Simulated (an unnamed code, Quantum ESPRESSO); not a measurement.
# GaN (F-43m): modes at Γ and the response to a field

Wanted: the vibrations of GaN (F-43m) at Γ, by two programs.

Method: DFT LDA, scalar-relativistic, plane waves, GBRV ultrasoft pseudopotentials, in Quantum ESPRESSO 7.5.

## 1. Set-up

The structure is cubic, space group F-43m (No. 216). The conventional cell has a = 4.507 Å, b = 4.507 Å, c = 4.507 Å, α = 90.00°, β = 90.00°, γ = 90.00°. Nearest to Ga lie 4 N at 1.95 Å. Nearest to N lie 4 Ga at 1.95 Å. Farther neighbours and most contacts between anions are not listed.

## 2. A first look

Before anything dear is run, a loose run with smearing shows whether this is a metal and how far the cell is from rest.

File probe.in:

```
 &control
    calculation='scf',
    prefix='x',
    outdir='./tmp',
    pseudo_dir='./pseudo',
    tprnfor=.true.,
    tstress=.true.,
    verbosity='high',
 /
 &system
    ibrav=2,
    celldm(1)=8.51699795,
    nat=2,
    ntyp=2,
    ecutwfc=45.0,
    ecutrho=270.0,
    occupations='smearing',
    smearing='gaussian',
    degauss=0.01,
 /
 &electrons
    conv_thr=1.0d-07,
    mixing_beta=0.7,
    electron_maxstep=100,
 /
ATOMIC_SPECIES
 Ga     69.7230  Ga.upf
 N      14.0070  N.upf
ATOMIC_POSITIONS crystal
 Ga     0.000000000   0.000000000   0.000000000
 N      0.750000000   0.750000000   0.750000000
K_POINTS automatic
 8 8 8 0 0 0
```

Started as:

```bash
> OMP_NUM_THREADS=1 mpirun -n 4 pw.x -nk 4 -in probe.in > probe.out
```

Output:

```text
[banners, grids, parts of the stress and lines that vanish by symmetry left out]
Program PWSCF v.7.5
     bravais-lattice index     =            2
     lattice parameter (alat)  =       8.5170  a.u.
[...]
kinetic-energy cutoff     =      45.0000  Ry
     charge density cutoff     =     270.0000  Ry
     scf convergence threshold =      1.0E-07
[...]
Exchange-correlation= SLA  PZ   NOGX NOGC
                           (   1   1   0   0   0   0   0)
[...]
24 Sym. Ops. (no inversion) found
[...]
(     0          1          0      )
                  (     0          0          1      )
[...]
(  0.0000000  1.0000000  0.0000000 )
                  (  0.0000000  0.0000000  1.0000000 )
[...]
(     1          0         -1      )
                  (     0          0         -1      )
[...]
(  0.0000000  1.0000000  0.0000000 )
[...]
(    -1          0          1      )
                  (    -1          0          0      )
[...]
(  0.0000000  0.0000000  1.0000000 )
                  (  0.0000000 -1.0000000  0.0000000 )
[...]
number of k points=    29  Gaussian smearing, width (Ry)=  0.0100
[...]
End of self-consistent calculation
[...]
the Fermi energy is    11.1393 ev
!    total energy              =    -435.21434423 Ry
[...]
convergence has been achieved in   9 iterations
[...]
atom    1 type  1   force =     0.00000000   -0.00000000    0.00000000
     atom    2 type  2   force =    -0.00000000   -0.00000000    0.00000000
[...]
Total force =     0.000000     Total SCF correction =     0.000000
[...]
total   stress  (Ry/bohr**3)                   (kbar)     P=      -66.29
[...]
XML data file, charge density, pseudopotentials, collected wavefunctions

   JOB DONE.
```

It took 2.2 s on 4 MPI ranks of Arm Neoverse V2, shared host.

This step gave:

| Quantity | Value |
| --- | --- |
| volume per atom | 11.44 Å³ |
| pressure | -6.629 GPa |
| gap on the k-mesh | 1.740 eV |

A gap of 1.7 eV opens on this mesh, so the crystal is taken as an insulator; the start stands at -6.6 GPa.

## 3. Relaxation

The harmonic expansion starts where the forces on the atoms vanish, and stress shifts the frequencies, so cell and atoms are relaxed with tight thresholds.

File relax.in:

```
 &control
    calculation='vc-relax',
    prefix='x',
    outdir='./tmp',
    pseudo_dir='./pseudo',
    tprnfor=.true.,
    tstress=.true.,
    forc_conv_thr=2.0d-05,
    etot_conv_thr=1.0d-07,
    nstep=40,
 /
 &system
    ibrav=2,
    celldm(1)=8.51699795,
    nat=2,
    ntyp=2,
    ecutwfc=45.0,
    ecutrho=270.0,
    occupations='fixed',
    nbnd=14,
 /
 &electrons
    conv_thr=1.0d-11,
    mixing_beta=0.7,
    electron_maxstep=100,
 /
 &ions
 /
 &cell
    press_conv_thr=0.1,
 /
ATOMIC_SPECIES
 Ga     69.7230  Ga.upf
 N      14.0070  N.upf
ATOMIC_POSITIONS crystal
 Ga     0.000000000   0.000000000   0.000000000
 N      0.750000000   0.750000000   0.750000000
K_POINTS automatic
 10 10 10 0 0 0
```

Started as:

```bash
> OMP_NUM_THREADS=1 mpirun -n 4 pw.x -nk 4 -in relax.in > relax.out
```

Output:

```text
[banners, grids, parts of the stress and lines that vanish by symmetry left out]
[banner, memory and clock lines left out]
Program PWSCF v.7.5

[...]
kinetic-energy cutoff     =      45.0000  Ry
     charge density cutoff     =     270.0000  Ry
     scf convergence threshold =      1.0E-11
[...]
energy convergence thresh.=      1.0E-07
     force convergence thresh. =      2.0E-05
     press convergence thresh. =      1.0E-01
     Exchange-correlation= SLA  PZ   NOGX NOGC
                           (   1   1   0   0   0   0   0)
[...]
24 Sym. Ops. (no inversion) found
[...]
number of k points=    47
[...]
End of self-consistent calculation
[...]
highest occupied, lowest unoccupied level (ev):    10.4690   12.2096
!    total energy              =    -435.21437406 Ry
[...]
convergence has been achieved in  11 iterations
[...]
atom    1 type  1   force =     0.00000000    0.00000000    0.00000000
     atom    2 type  2   force =    -0.00000000   -0.00000000    0.00000000
     Total force =     0.000000     Total SCF correction =     0.000000
[...]
total   stress  (Ry/bohr**3)                   (kbar)     P=      -64.33
[...]
number of bfgs steps    =   0
[...]
CELL_PARAMETERS (alat=  8.51699795)
[...]
ATOMIC_POSITIONS (crystal)
Ga               0.0000000000        0.0000000000        0.0000000000
N                0.7500000000        0.7500000000        0.7500000000
[...]
New effective cutoffs (rho, wfc):  273.72   46.00
[...]
End of self-consistent calculation
[...]
highest occupied, lowest unoccupied level (ev):    11.0203   12.9742
!    total energy              =    -435.21550654 Ry
[...]
convergence has been achieved in   7 iterations
[...]
atom    1 type  1   force =     0.00000000   -0.00000000    0.00000000
     atom    2 type  2   force =     0.00000000    0.00000000   -0.00000000
     Total force =     0.000000     Total SCF correction =     0.000000
[...]
total   stress  (Ry/bohr**3)                   (kbar)     P=       -1.12
[...]
number of bfgs steps    =   1
[...]
CELL_PARAMETERS (alat=  8.51699795)
[...]
ATOMIC_POSITIONS (crystal)
Ga               0.0000000000       -0.0000000000       -0.0000000000
N                0.7500000000        0.7500000000        0.7500000000
[...]
New effective cutoffs (rho, wfc):  273.82   46.02
[...]
End of self-consistent calculation
[...]
highest occupied, lowest unoccupied level (ev):    11.0301   12.9878
!    total energy              =    -435.21550687 Ry
[...]
convergence has been achieved in   6 iterations
[...]
atom    1 type  1   force =    -0.00000000    0.00000000   -0.00000000
     atom    2 type  2   force =     0.00000000   -0.00000000    0.00000000
     Total force =     0.000000     Total SCF correction =     0.000000
[...]
total   stress  (Ry/bohr**3)                   (kbar)     P=        0.02
[...]
number of bfgs steps    =   2
[...]
small trust_radius: resetting bfgs history
[...]
CELL_PARAMETERS (alat=  8.51699795)
[...]
ATOMIC_POSITIONS (crystal)
Ga              -0.0000000000       -0.0000000000        0.0000000000
N                0.7500000000        0.7500000000        0.7500000000
[...]
New effective cutoffs (rho, wfc):  273.82   46.02
[...]
End of self-consistent calculation
[...]
highest occupied, lowest unoccupied level (ev):    11.0300   12.9876
!    total energy              =    -435.21550687 Ry
[...]
convergence has been achieved in   3 iterations
[...]
atom    1 type  1   force =    -0.00000000   -0.00000000    0.00000000
     atom    2 type  2   force =     0.00000000    0.00000000   -0.00000000
     Total force =     0.000000     Total SCF correction =     0.000000
[...]
total   stress  (Ry/bohr**3)                   (kbar)     P=        0.01
[...]
bfgs converged in   4 scf cycles and   3 bfgs steps
[...]
End of BFGS Geometry Optimization
     Final enthalpy           =    -435.2155068750 Ry
     File ./tmp/x.bfgs deleted, as requested
[...]
CELL_PARAMETERS (alat=  8.51699795)
[...]
ATOMIC_POSITIONS (crystal)
Ga              -0.0000000000       -0.0000000000        0.0000000000
N                0.7500000000        0.7500000000        0.7500000000
[...]
Final scf calculation at the relaxed structure.
[...]
kinetic-energy cutoff     =      45.0000  Ry
     charge density cutoff     =     270.0000  Ry
     scf convergence threshold =      1.0E-13
[...]
press convergence thresh. =      1.0E-01
     Exchange-correlation= SLA  PZ   NOGX NOGC
                           (   1   1   0   0   0   0   0)
[...]
24 Sym. Ops. (no inversion) found
[...]
number of k points=    47
[...]
End of self-consistent calculation
[...]
highest occupied, lowest unoccupied level (ev):    11.0300   12.9876
!    total energy              =    -435.21521166 Ry
[...]
convergence has been achieved in  13 iterations
[...]
atom    1 type  1   force =    -0.00000000   -0.00000000    0.00000000
     atom    2 type  2   force =    -0.00000000   -0.00000000   -0.00000000
     Total force =     0.000000     Total SCF correction =     0.000000
[...]
total   stress  (Ry/bohr**3)                   (kbar)     P=       -0.87
[...]
XML data file, charge density, pseudopotentials, collected wavefunctions
```

Run time: 9.6 s. Hardware: 4 MPI ranks.

Relaxation path:

```tsv
step	energy less that of the first step (eV)	largest force (eV/Å)	pressure (GPa)	volume (Å³)
1	0.0000	0.0000	-6.43	22.89
2	-0.0154	0.0000	-0.11	22.15
3	-0.0154	0.0000	0.00	22.13
4	-0.0154	0.0000	0.00	22.13
5	-0.0114	0.0000	-0.09	22.13
```

```tsv
conventional cell, symmetrised	before	after	change
a (Å)	4.507	4.457	-1.1 %
b (Å)	4.507	4.457	-1.1 %
c (Å)	4.507	4.457	-1.1 %
volume (Å³/atom)	11.44	11.07	-3.3 %
```

The relaxed structure:

```xyz
2
Lattice="-2.2284 0.0000 2.2284 0.0000 2.2284 2.2284 -2.2284 2.2284 0.0000" Properties=species:S:1:pos:R:3 pbc="T T T"
Ga    0.0000    0.0000    0.0000
N    -3.3427    3.3427    3.3427
```

The last row of the table of steps is pw.x's closing run on a basis chosen anew for the final cell, so its energy can jump.

This step gave:

```
volume per atom   : 11.07 Å³
pressure          : -0.08700 GPa
gap on the k-mesh : 1.958 eV
```

The volume changes by -3.3 % from the cell with which this run began.

## 4. Self-consistent run for the response

The response is built on this ground state, so it is converged far tighter than an energy would need. With a gap, occupations are fixed, which also allows the response to an electric field.

File scf.in:

```
 &control
    calculation='scf',
    prefix='x',
    outdir='./tmp',
    pseudo_dir='./pseudo',
    tprnfor=.true.,
    tstress=.true.,
 /
 &system
    ibrav=2,
    celldm(1)=8.42228924,
    nat=2,
    ntyp=2,
    ecutwfc=45.0,
    ecutrho=270.0,
    occupations='fixed',
    nbnd=14,
 /
 &electrons
    conv_thr=1.0d-12,
    mixing_beta=0.7,
    electron_maxstep=100,
 /
ATOMIC_SPECIES
 Ga     69.7230  Ga.upf
 N      14.0070  N.upf
ATOMIC_POSITIONS crystal
 Ga     0.000000000   0.000000000   0.000000000
 N      0.750000000   0.750000000   0.750000000
K_POINTS automatic
 12 12 12 0 0 0
```

Started as:

```bash
> OMP_NUM_THREADS=1 mpirun -n 4 pw.x -nk 4 -in scf.in > scf.out
```

Output:

```text
[banners, grids, parts of the stress and lines that vanish by symmetry left out]
[banner, memory and clock lines left out]
Program PWSCF v.7.5

[...]
kinetic-energy cutoff     =      45.0000  Ry
     charge density cutoff     =     270.0000  Ry
     scf convergence threshold =      1.0E-12
[...]
Exchange-correlation= SLA  PZ   NOGX NOGC
                           (   1   1   0   0   0   0   0)
[...]
24 Sym. Ops. (no inversion) found
[...]
number of k points=    72
[...]
End of self-consistent calculation
[...]
highest occupied, lowest unoccupied level (ev):    11.0299   12.9875
!    total energy              =    -435.21521628 Ry
[...]
convergence has been achieved in  13 iterations
[...]
atom    1 type  1   force =     0.00000000   -0.00000000    0.00000000
     atom    2 type  2   force =     0.00000000    0.00000000    0.00000000
     Total force =     0.000000     Total SCF correction =     0.000000
[...]
total   stress  (Ry/bohr**3)                   (kbar)     P=       -0.85
[...]
XML data file, charge density, pseudopotentials, collected wavefunctions
```

Run time: 4.3 s. Hardware: 4 MPI ranks; 17 s of CPU time.

Numbers from this step:

```
pressure : -0.085 GPa
```

The cell stands at -0.085 GPa, close enough for phonons.

(Continued in part 2 of 3.)

[Host names and launcher messages were left out of these logs when they were recorded.]

[Logs are printed without paths, hosts, clocks, repeated set-up lines and the standing remarks that a program may print on its own settings, such as how far it seeks lower states.]

[Hosts, paths, dates, database ids (printed as entryN), source tags and the programs' standing remarks are cut or masked in the printed files.]
